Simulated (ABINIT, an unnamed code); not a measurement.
System: AlN, space group Fm-3m.

The structure is cubic, space group Fm-3m (No. 225). The conventional cell has a = 4.004 Å, b = 4.004 Å, c = 4.004 Å, α = 90.00°, β = 90.00°, γ = 90.00°. Nearest to Al lie 6 N at 2.00 Å. N has 6 Al at 2.00 Å nearest. Farther neighbours and most contacts between anions are not listed.

```cif
data_structure
_symmetry_space_group_name_H-M 'P 1'
_symmetry_Int_Tables_number 1
_cell_length_a 2.8310
_cell_length_b 2.8310
_cell_length_c 2.8310
_cell_angle_alpha 60.000
_cell_angle_beta 60.000
_cell_angle_gamma 60.000
_cell_volume 16.04
loop_
_atom_site_label
_atom_site_type_symbol
_atom_site_fract_x
_atom_site_fract_y
_atom_site_fract_z
_atom_site_occupancy
Al1 Al 0.50000 0.50000 0.50000 1
N2 N 0.00000 0.00000 0.00000 1
```

Method: DFT LDA, scalar-relativistic, plane waves, PseudoDojo norm-conserving pseudopotentials (unnamed code). Settings: cutoff 1142.88 eV, 8×8×8 k-mesh, fixed occupations, 4×4×4 q-mesh.

Give the Born charge (rows field, columns displacement) at this level of theory.

Neutrality makes the Born charges add up to zero. The most electronegative element, N, alone carries negative charge. Mean Born charge (rows field, columns displacement): Al1 2.93, N2 -2.93 e.

Born charge (rows field, columns displacement) (e), principal values of the symmetric part by kind of site:

| atom | atoms with these values | low | middle | high | mean |
| --- | --- | --- | --- | --- | --- |
| Al1 | 1 | 2.93 | 2.93 | 2.93 | 2.93 |
| N2 | 1 | -2.93 | -2.93 | -2.93 | -2.93 |

In full for N2:

```
-2.93  0.00  0.00
 0.00 -2.93  0.00
 0.00  0.00 -2.93
```

Measured cost: 2.4 min on 2 threads of Arm Neoverse N1, shared host (unnamed code, DFPT phonons, LDA, AlN, 2 atoms, k-mesh 8×8×8, cutoff 1142.9 eV, q-mesh 4×4×4).

[Host names and launcher messages were left out of these logs when they were recorded.]

[Logs are printed without paths, hosts, clocks, repeated set-up lines and the standing remarks that a program may print on its own settings, such as how far it seeks lower states.]

[Hosts, paths, dates, database ids (printed as entryN), source tags and the programs' standing remarks are cut or masked in the printed files.]
